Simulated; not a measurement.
# SbSI (Pnma): band gap by G0W0 on LDA, part 2 of 3

How far does one-shot GW move the LDA gap of SbSI (Pnma)?

LDA, then G0W0 on it, plane waves, PAW. Known limits of the many-body steps: finite bands, screening cutoff and k mesh; no spin-orbit coupling in G0W0; screening cutoff under 40 eV in some runs.

So far. Step 2 (Bands along the symmetry lines): Over mesh and path the gap is 1.444 eV, from k = (0.000, 0.500, 0.500) to k = (0.350, 0.000, 0.500). The least direct gap found is 1.589 eV, at k = (0.000, 0.000, 0.400). On the 4×6×2 mesh alone the same run gives 1.450 eV, so that mesh misses an edge of LDA: 1.450 − 1.444 = +0.006 eV.

The database entry behind the starting cell differs from later determinations by our own check (chain axis about 1.5 % long), so it need not match the best structure at ambient conditions.

### 3. G0W0 on the 2×4×2 mesh

G0W0 replaces the xc potential by a self-energy built once from the orbitals of the start. Levels are corrected in the window of bands that the input names, at points of the mesh.

This step: G0W0 on LDA, plane waves, PAW.

Contents of input.yaml:

```yaml
crystal:
  lattice:
    - [8.49, 0.0, 0.0]
    - [0.0, 4.16, 0.0]
    - [0.0, 0.0, 10.1]
  atoms:
    - { symbol: Sb, position: [0.1164504664, 0.25, 0.8747998122] }
    - { symbol: Sb, position: [0.8835495336, 0.75, 0.1252001878] }
    - { symbol: Sb, position: [0.6164504664, 0.25, 0.6252001878] }
    - { symbol: Sb, position: [0.3835495336, 0.75, 0.3747998122] }
    - { symbol: S, position: [0.8426985438, 0.25, 0.9594393797] }
    - { symbol: S, position: [0.1573014562, 0.75, 0.0405606203] }
    - { symbol: S, position: [0.3426985438, 0.25, 0.5405606203] }
    - { symbol: S, position: [0.6573014562, 0.75, 0.4594393797] }
    - { symbol: I, position: [0.5156151656, 0.25, 0.1753025536] }
    - { symbol: I, position: [0.4843848344, 0.75, 0.8246974464] }
    - { symbol: I, position: [0.0156151656, 0.25, 0.3246974464] }
    - { symbol: I, position: [0.9843848344, 0.75, 0.6753025536] }
kpoints:
  mp_grid: { grid: [2, 4, 2] }
hamiltonian:
  xc: lda
scf:
  occupations: { method: fixed }
gw:
  n_empty_bands: 1064
  ecut_chi: 120.0
  qp_bands: [v4, c4]
  qp_kpoints: band_edges
  screening: { model: contour_deformation }
```

Command:

```sh
dft run input.yaml --threads 3 --pin off --max-ram 92160MiB --backend cuda --events-out ev --progress --plain --runs-dir out --devices 1 --max-vram 13GiB
```

Numbers of over 12 decimals in the logs are rounded to 6 here.

The log of the run:

```text
GPUs: using 1 of 1 available (devices: 1).
[...]
GPU FFT provider: cuFFT
GPU libraries: cuBLAS 13.8.2, cuFFT 12.4.0, cuSOLVER 12.3.4
Crystal: 12 atoms, lattice volume = 356.716 Å³
Basis set: ecut = 420 eV, 6941 PW (Γ)
Bands: 92, of which v1, the nominal top of the filled ones, is band 76 counted from 1 (75 counted from 0)
Symmetry: 8 space group operations
[...]
k-points: 12 of 16
[...]
GPU buffer pool allocated for 129600 grid points (all kernels)
[...]
SCF iter   1: F=—  HF=-58248.715907 eV  |F-HF|=—  |Δ(HF+E_count)|=         —  Δρ=5.78e-3  dr2=1.10e-1  ethr=1.77e-3  ⟨swp⟩=5.2  Hψ=3663  notcnv=0  defer=159
[...]
SCF iter   7: F=-58248.678888 eV  HF=-58248.678888 eV  |F-HF|=1.80e-8  |Δ(HF+E_count)|=   6.92e-8  Δρ=2.56e-6  dr2=4.05e-8  ethr=6.58e-11  ⟨swp⟩=15.7  Hψ=5582  notcnv=0
SCF 1 converged in 7 iterations: F = -58248.678888 eV  dr2 = 4.05e-8
[...]
NSCF: frozen V_eff on 12 k-points
the band table was solved once the SCF had ended and its energy, with any forces and stress, was formed, with the checks that follow a solve (4796 applications of the Hamiltonian). They found nothing against the state; the energy, forces and stress were not computed again (output.eigenvalues in the input reference)
[...]
G₀W₀ screening: q 1/12
[... further progress lines ...]
SCF converged after 7 iterations
Free energy (F): -58248.678888 eV
[...]
Internal energy: -58248.678888 eV  (E = F + TS)
E sigma→0 (E₀):  -58248.678888 eV
Fermi energy:    6.470955 eV
[...]
--- Band table (eV; the first three rows and the last of 12) ---
  k-point 0: bands = [... 72 lower, 5.7051, 5.9013, 6.1006, 6.2165, 8.2154, 8.3032, 8.6695, 8.7734, ... 12 higher]
  k-point 1: bands = [... 72 lower, 6.0254, 6.0254, 6.3313, 6.3313, 8.0454, 8.0454, 8.5944, 8.5944, ... 12 higher]
  k-point 2: bands = [... 72 lower, 6.1422, 6.2108, 6.2345, 6.4053, 8.5134, 8.9364, 9.0452, 9.2364, ... 12 higher]
  k-point 11: bands = [... 72 lower, 6.0420, 6.0420, 6.0420, 6.0420, 9.0608, 9.0608, 9.0608, 9.0608, ... 12 higher]
--- G₀W₀: contour deformation, 7 samples at zero and on the imaginary axis and 1 off it, 16 q-points, 1064 empty bands' worth ---
  eigenvalues of the whole cell's RPA ε∞ on this k-mesh (on a slab, of 1 + 4πα/V) = 7.1534, 10.4035, 14.2758; static W/v taken at q = 0 is 0.094761
  gw.qp_kpoints: band_edges: 11 of 12 stored k-points solved, in 1 pass; an edge of the gap read off the rows below is read off those points alone
    valence top: of the k-points left out ik 10 came nearest to being solved in a further pass, in band 74 (counted from 1, as in the quasiparticle table): it holds the edge there only if its correction is more favourable than any solved in that band by at least 0.630 eV; those differ by 0.210 eV
    conduction bottom: of the k-points left out ik 10 came nearest to being solved in a further pass, in band 77 (counted from 1, as in the quasiparticle table): it holds the edge there only if its correction is more favourable than any solved in that band by at least 1.423 eV; those differ by 0.099 eV
    ik  band        ε_KS         Σx   Σc(E_QP)       V_xc       Z   E_QP_lin       E_QP  E_QP is
     0    73      5.7051   -17.3533     1.8263   -15.1339  0.7300     5.3079     5.3121  root
     0    74      5.9013   -16.7899     1.2493   -15.2742  0.7399     5.6335     5.6349  root
     0    75      6.1006   -17.1668     1.8199   -14.9731  0.7311     5.7233     5.7267  root
     0    76      6.2165   -17.0169     1.5258   -15.1811  0.7342     5.9044     5.9064  root
     0    77      8.2154   -10.4960    -3.2855   -14.0976  0.7624     8.5330     8.5315  root
     0    78      8.3032   -10.2643    -3.4744   -14.1189  0.7600     8.6857     8.6834  root
     0    79      8.6695   -10.3606    -3.5280   -14.2956  0.7574     9.0793     9.0765  root
     0    80      8.7734   -10.1429    -3.6451   -14.1576  0.7538     9.1457     9.1430  root
     1    73      6.0254   -16.8237     1.4217   -15.0876  0.7373     5.7087     5.7109  root
     1    74      6.0254   -16.8237     1.4217   -15.0876  0.7373     5.7087     5.7109  root
     1    75      6.3313   -17.1039     1.5165   -15.2365  0.7383     5.9778     5.9804  root
     1    76      6.3313   -17.1039     1.5165   -15.2365  0.7383     5.9778     5.9804  root
     1    77      8.0454    -9.9073    -3.4537   -13.7192  0.7671     8.4054     8.4035  root
     1    78      8.0454    -9.9073    -3.4537   -13.7192  0.7671     8.4054     8.4035  root
     1    79      8.5944    -9.5447    -3.7230   -13.6625  0.7582     8.9921     8.9892  root
     1    80      8.5944    -9.5447    -3.7230   -13.6625  0.7582     8.9921     8.9892  root
     2    73      6.1422   -17.5744     1.7003   -15.4863  0.7370     5.7508     5.7543  root
     2    74      6.2108   -16.9381     1.3324   -15.3414  0.7367     5.9452     5.9465  root
     2    75      6.2345   -17.3789     1.5633   -15.4821  0.7368     5.8987     5.9010  root
     2    76      6.4053   -17.2091     1.2563   -15.6627  0.7430     6.1136     6.1152  root
     2    77      8.5134   -10.0933    -3.4890   -13.9300  0.7620     8.8630     8.8611  root
     2    78      8.9364   -10.2592    -3.7603   -14.4341  0.7539     9.3545     9.3510  root
     2    79      9.0452   -10.0460    -3.7838   -14.2716  0.7598     9.4907     9.4870  root
     2    80      9.2364    -9.0911    -4.0056   -13.5215  0.7549     9.6652     9.6612  root
     3    73      5.8987   -16.8599     1.5725   -14.9725  0.7326     5.5815     5.5838  root
     3    74      5.8987   -16.8599     1.5725   -14.9725  0.7326     5.5815     5.5838  root
     3    75      6.0926   -16.8903     1.3281   -15.2661  0.7400     5.7946     5.7965  root
     3    76      6.0926   -16.8903     1.3281   -15.2661  0.7400     5.7946     5.7965  root
     3    77      8.8112    -9.7269    -3.7250   -13.8666  0.7596     9.2289     9.2259  root
     3    78      8.8112    -9.7269    -3.7250   -13.8666  0.7596     9.2289     9.2259  root
     3    79      8.9077   -10.2960    -3.6935   -14.3773  0.7545     9.2986     9.2956  root
     3    80      8.9077   -10.2960    -3.6935   -14.3773  0.7545     9.2986     9.2956  root
     4    73      5.6106   -16.9019     1.9450   -14.5598  0.7253     5.2089     5.2135  root
     4    74      5.6106   -16.9019     1.9450   -14.5598  0.7253     5.2089     5.2135  root
     4    75      5.9451   -16.8341     1.4731   -15.0354  0.7369     5.6170     5.6195  root
     4    76      5.9451   -16.8341     1.4731   -15.0354  0.7369     5.6170     5.6195  root
     4    77      8.8379    -9.6443    -3.6498   -13.6554  0.7571     9.2015     9.1991  root
     4    78      8.8379    -9.6443    -3.6498   -13.6554  0.7571     9.2015     9.1991  root
     4    79      9.7748    -9.3651    -4.2248   -14.0541  0.7468    10.2444    10.2390  root
     4    80      9.7748    -9.3651    -4.2248   -14.0541  0.7468    10.2444    10.2390  root
[...]
9    77      8.7157   -10.1177    -3.6324   -14.1328  0.7584     9.1010     9.0984  root
     9    78      8.7157   -10.1177    -3.6324   -14.1328  0.7584     9.1010     9.0984  root
     9    79      9.4798   -10.4041    -3.9092   -14.7431  0.7457     9.9141     9.9096  root
     9    80      9.4798   -10.4041    -3.9092   -14.7431  0.7457     9.9141     9.9096  root
    11    73      6.0420   -17.0546     1.6281   -15.0531  0.7360     5.6653     5.6686  root
    11    74      6.0420   -17.0546     1.6281   -15.0531  0.7360     5.6653     5.6686  root
    11    75      6.0420   -17.0546     1.6281   -15.0531  0.7360     5.6653     5.6686  root
    11    76      6.0420   -17.0546     1.6281   -15.0531  0.7360     5.6653     5.6686  root
    11    77      9.0608    -9.7056    -3.7803   -13.8929  0.7563     9.4710     9.4677  root
    11    78      9.0608    -9.7056    -3.7803   -13.8929  0.7563     9.4710     9.4677  root
    11    79      9.0608    -9.7056    -3.7803   -13.8929  0.7563     9.4710     9.4677  root
    11    80      9.0608    -9.7056    -3.7803   -13.8929  0.7563     9.4710     9.4677  root
```

The job ended after 93 s (1 × NVIDIA H100 80GB HBM3 (shared by 6 runs) with 3 threads of AMD EPYC 7R13 (Zen 3), shared host; peak memory 5 GiB).

Numbers from this step:

- bands summed: 1140
- RPA ε∞ on this mesh (eigenvalues): 7.153, 10.40, 14.28
- plane waves in the screening matrix: 1063
- q-points in the mesh: 16
- G0W0 gap over the corrected points: 2.149 eV
- k of the valence top: 0, -0.5, -0.5
- k of the conduction bottom: -0.5, 0, -0.5
- starting gap on the mesh: 1.446 eV
- Z at the valence top: 0.7435
- Z at the conduction bottom: 0.7690
- least direct G0W0 gap over the corrected points: 2.413 eV

Over 11 of 12 irreducible mesh points the G0W0 gap is 2.149 eV, from k = (0.000, -0.500, -0.500) to k = (-0.500, 0.000, -0.500). The LDA gap of this run on the mesh is 1.446 eV. The two states that bound the G0W0 gap lie that far apart at the start, so the correction of the gap is 2.149 − 1.446 = +0.703 eV. The start of this run differs from the step before in mesh (4×6×2 and 2×4×2).

Labels follow the order of the start: v1 is the top filled band, c1 the lowest empty one; levels that stay degenerate share a row, the window can cut a multiplet, doubted levels are not marked in this list, bands outside the window were not corrected, and the list may be a part of the corrected levels. Levels before and after the correction, in eV, zero at the valence-band top of each column:

```
           conduction bottom  valence top
Kohn-Sham               1.45         0.00
     G0W0               2.15         0.00
```

```
                         level  occupation  energy (eV)
Kohn-Sham     (0 -0.5 -0.5) v3           2       -0.618
Kohn-Sham  (0 -0.5 -0.5) v2-v1           2        0.000
Kohn-Sham  (0 -0.5 -0.5) c1-c2           0        2.304
Kohn-Sham     (0 -0.5 -0.5) c3           0        2.509
Kohn-Sham     (-0.5 0 -0.5) v3           2       -0.249
Kohn-Sham  (-0.5 0 -0.5) v2-v1           2       -0.244
Kohn-Sham  (-0.5 0 -0.5) c1-c2           0        1.446
Kohn-Sham     (-0.5 0 -0.5) c3           0        2.254
     G0W0     (0 -0.5 -0.5) v3           2       -0.778
     G0W0  (0 -0.5 -0.5) v2-v1           2        0.000
     G0W0  (0 -0.5 -0.5) c1-c2           0        2.969
     G0W0     (0 -0.5 -0.5) c3           0        3.235
     G0W0     (-0.5 0 -0.5) v3           2       -0.293
     G0W0  (-0.5 0 -0.5) v2-v1           2       -0.264
     G0W0  (-0.5 0 -0.5) c1-c2           0        2.149
     G0W0     (-0.5 0 -0.5) c3           0        2.934
```

The parts of the quasiparticle energy for the two states that bound the G0W0 gap, in eV on the run's own scale (QP = start + Σx + Σc − Vxc, with Σc at the quasiparticle energy):

| edge | k | band | start | Σx | Σc | Vxc | Z | QP |
| --- | --- | --- | --- | --- | --- | --- | --- | --- |
| valence top | (0.000, -0.500, -0.500) | 75 | 6.471 | −17.241 | 1.306 | −15.621 | 0.744 | 6.157 |
| conduction bottom | (-0.500, 0.000, -0.500) | 77 | 7.917 | −9.750 | −3.527 | −13.666 | 0.769 | 8.306 |

(Continued in part 3 of 3.)

[Paths, hosts, dates, memory and timing lines, banners, echoed tables and standing remarks are left out of the program output.]

[Logs are printed without paths, hosts, clocks, repeated set-up lines and the standing remarks that a program may print on its own settings, such as how far it seeks lower states.]

[Runs of the session that timed out or met a known fault of the program may be left out.]

[Cells called generated may have been cut or substituted from an entry of the Crystallography Open Database or the Materials Project.]

[Hosts, paths, dates, database ids (printed as entryN), source tags and the programs' standing remarks are cut or masked in the printed files.]

[Where an RPA ε∞ is given, it is that of the G0W0 mesh and is not shown converged in it. Names of k-points follow the symmetry that the program found, which can be lower than the space group named. Band edges on a path are those of the sampled points; other points can move an edge, and change direct to indirect where valleys lie close.]

[Hybrid gaps are those of their k-mesh and are not shown converged in it.]
